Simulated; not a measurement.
# MoS2 sheet: optical absorption, part 2 of 2

Wanted: the polarisability per area and the absorbance of a MoS2 sheet.

DFT, PBE, plane-wave PAW, default files, scalar-relativistic, independent-particle optical response without local fields.

So far. Step 3 (Ground state and bands): There are states at the Fermi level within the smearing, so the occupations stay smeared and the carriers get a Drude term. The cell is left with forces up to 0.01 eV/Å after its relaxation.

## 3. Ground state and bands (continued)

Level of this step: DFT, PBE, plane-wave PAW, default files, scalar-relativistic, ground state.

Electronic bands along the path, in eV, zero at the Fermi level; # counts the bands kept:

```tsv
point	#4	#5	#6	#7	#8	#9	#10	#11
Γ	-2.98	-0.96	-0.92	-0.92	-0.21	-0.21	3.16	3.16
halfway	-3.63	-2.32	-1.93	-1.47	0.54	0.77	2.50	3.09
M	-4.01	-2.83	-2.11	-1.58	1.06	1.76	3.33	4.21
halfway	-4.12	-3.62	-2.96	-0.67	0.97	1.47	2.60	4.01
K	-3.88	-3.88	-3.73	0.46	0.46	0.81	3.17	3.17
halfway	-3.54	-3.27	-2.11	-0.76	0.04	1.16	2.27	3.24
Γ	-2.98	-0.96	-0.92	-0.92	-0.21	-0.21	3.16	3.16
```

## 4. Spectrum

With the density converged, the vertical transitions are summed over the zone.

This step: DFT, PBE, plane-wave PAW, default files, scalar-relativistic, independent-particle optical response without local fields.

The input, input.yaml:

```yaml
crystal:
  lattice:
    - [3.1846569968, 0.0, 0.0]
    - [1.5923284984, 2.7579938616, 0.0]
    - [0.0, 0.0, 18.18]
  atoms:
    - { symbol: Mo, position: [0.3333333333, 0.3333333333, 0.5] }
    - { symbol: S, position: [0.0, 0.0, 0.4125276644] }
    - { symbol: S, position: [0.6666666667, 0.6666666667, 0.5874723356] }
kpoints:
  mp_grid: { grid: [13, 13, 1] }
scf:
  occupations: { method: fermi_dirac, width: 0.1 }
hamiltonian:
  xc: pbe
  pseudopotentials: { kind: paw }
output:
  optics:
    e_range: [0, 12]
    de: 0.05
    sigma: 0.1
    drude_damping: 0.03
    nscf_kmesh: { grid: [24, 24, 1] }
    bands: { spectra_wanted_up_to: 12 }
```

The run is started by

```sh
$ dft run input.yaml --threads 4 --pin off --max-ram 8192MiB --backend cpu --events-out ev --progress --plain --runs-dir out
```

Numbers of over 12 decimals in the logs are rounded to 6 here.

Output:

```text
[...]
Crystal: 3 atoms, lattice volume = 159.680 Å³
Basis set: ecut = 420 eV, 3145 PW (Γ)
Bands: 17, of which v1, the nominal top of the filled ones, is band 13 counted from 1 (12 counted from 0)
Symmetry: 12 space group operations
[...]
k-points: 21 of 169
[...]
SCF iter   1: F=—  HF=-6762.002180 eV  |F-HF|=—  |Δ(HF+E_count)|=         —  Δρ=3.08e-3  dr2=1.56e-2  ethr=1.77e-3  ⟨swp⟩=8.9  Hψ=2381  notcnv=0
[...]
SCF iter   9: F=-6762.001332 eV  HF=-6762.001332 eV  |F-HF|=1.82e-12  |Δ(HF+E_count)|=  1.09e-11  Δρ=1.51e-8  dr2=5.80e-13  ethr=1.00e-12  ⟨swp⟩=3.1  Hψ=1023  notcnv=0
SCF 1 converged in 9 iterations: F = -6762.001332 eV  dr2 = 5.80e-13
[...]
WARN: output.optics: on 9 of the rows wanted, those up to 12.000 eV, the energy-loss function is not bounded in the bands left out, and is left empty along some axis. In full: what the bands over the 48 summed would add to eps1, eps2 and the energy-loss function is held between a lower and an upper bound (7 Lanczos steps). eps1, eps2 and their loss function (loss_summed_bands) are given on every row as the summed ban [...]
SCF converged after 9 iterations
Free energy (F): -6762.001332 eV
[...]
Internal energy: -6761.954776 eV  (E = F + TS)
E sigma→0 (E₀):  -6761.978054 eV
Entropy (-TS):   -0.046556 eV (-15.519 meV/atom)
Fermi energy:    0.285223 eV
[...]
--- Band table (eV; the first three rows and the last of 21) ---
  k-point 0: bands = [... 9 lower, -2.6342, -0.6121, -0.5696, -0.5696, 0.1334, 0.1334, 3.5034, 3.5034]
  k-point 1: bands = [... 9 lower, -2.3254, -1.1505, -0.9153, -0.6232, 0.3400, 0.4623, 3.1944, 3.4547]
  k-point 2: bands = [... 9 lower, -2.4183, -1.8572, -1.3606, -0.7257, 0.5814, 0.8638, 2.7258, 3.3881]
  k-point 20: bands = [... 9 lower, -3.7555, -3.4524, -3.2409, 0.6492, 0.7420, 1.3987, 3.1527, 3.8816]
```

It took 31 s on 4 threads of Intel Xeon Platinum 8175M at 2.50GHz (Skylake/Cascade Lake), shared host; peak memory 1.3 GiB; 2 min of CPU time.

Read-outs, printed or worked out from the files:

```
strongest absorbance peak                           : 4.496 eV
peak absorbance                                     : 21.21 %
bands summed                                        : 48
spectra valid up to                                 : 18.26 eV
program's estimate of the k-sum error in Im epsilon : 0.08 %
electrons in the f-sum                              : 19.72
```

The absorbance of the free sheet, E ∥ x or y has structure finer than the step of the table below, so its rows give means over 0.5 eV, whole bins alone (the curve runs from 0.3 to 12 eV). Peaks (eV: height): 1.25: 15.0, 4.50: 21.2, 5.55: 18.7, 7.55: 13.4, 9.40: 15.1, 10.80: 16.4, 11.20: 16.4.

Absorbance of the free sheet, E ∥ x or y against photon energy; means over each step:

```tsv
photon energy (eV)	absorbance of the free sheet, E ∥ x or y (%)
1.0	9.57
1.5	9.15
2.0	6.33
2.5	6.28
3.0	5.73
3.5	6.65
4.0	8.68
4.5	17.9
5.0	13.7
5.5	16.6
6.0	12.4
6.5	7.46
7.0	7.39
7.5	10.2
8.0	7.77
8.5	5.87
9.0	10.0
9.5	12.6
10.0	11.6
10.5	13.7
11.0	15.5
11.5	13.8
```

The Im polarisability per area, E ∥ x or y has structure finer than the step of the table below, so its rows give means over 0.25 eV, whole bins alone (the curve runs from 0.3 to 12 eV). Peaks (eV: height): 1.250: 22.4, 4.500: 9.58.

Table of Im polarisability per area, E ∥ x or y by photon energy; means over each step:

```tsv
photon energy (eV)	Im polarisability per area, E ∥ x or y (Å)
0.50	16.1
0.75	12.6
1.00	15.8
1.25	19.9
1.50	9.81
1.75	5.76
2.00	5.28
2.25	5.04
2.50	4.25
2.75	3.39
3.00	3.18
3.25	3.31
3.50	3.24
3.75	3.60
4.00	3.56
4.25	4.80
4.50	8.92
4.75	6.45
5.00	4.80
5.25	5.13
5.50	6.03
5.75	5.18
6.00	3.61
6.25	2.85
6.50	1.80
6.75	1.66
7.00	2.00
7.25	1.62
7.50	2.82
7.75	1.89
8.00	1.73
8.25	1.40
8.50	1.10
8.75	1.37
9.00	2.01
9.25	2.53
9.50	2.51
9.75	1.98
10.00	2.08
10.25	2.15
10.50	2.34
10.75	2.76
11.00	2.51
11.25	2.64
11.50	2.21
11.75	1.82
```

Table of Re polarisability per area, E ∥ x or y by photon energy:

```tsv
photon energy (eV)	Re polarisability per area, E ∥ x or y (Å)
0.5	-18.1
1.0	4.15
1.5	-7.06
2.0	-0.631
2.5	-0.166
3.0	1.17
3.5	1.69
4.0	1.97
4.5	1.77
5.0	-0.215
5.5	-0.212
6.0	-2.65
6.5	-1.84
7.0	-0.854
7.5	-0.201
8.0	-0.415
8.5	-0.166
9.0	0.665
9.5	-0.864
10.0	-0.199
10.5	-0.0675
11.0	-0.788
11.5	-1.43
12.0	-1.25
```

## 5. Results

```
gap on the path           : 0 eV
strongest absorbance peak : 4.50 eV
peak absorbance           : 21.2 %
```

In words: At this level (PBE, independent particles) the MoS2 sheet is metallic or nearly so and absorbs 6.7 % of green light at normal incidence. In the base run the highest peak of the absorbance, the carriers’ rise at the lowest energies apart, is 21.2 % of normally incident light, at 4.50 eV (E ∥ x, up to 12 eV). The carriers' damping of 0.03 eV is typed, not computed; it shapes the response at the lowest energies. The run has no spin polarisation; magnetic order or correlation, untested here, could change the spectrum. In the base run the cell is 18.2 Å high, and the in-plane polarisability is (ε − 1) times that height over 4π; a run in another cell uses its own height. The Fermi-Dirac width of 0.1 eV acts as an electron temperature of 1200 K in the carriers' term.

[Logs are printed without paths, hosts, clocks, repeated set-up lines and the standing remarks that a program may print on its own settings, such as how far it seeks lower states.]

[Hosts, paths, dates, database ids (printed as entryN), source tags and the programs' standing remarks are cut or masked in the printed files.]
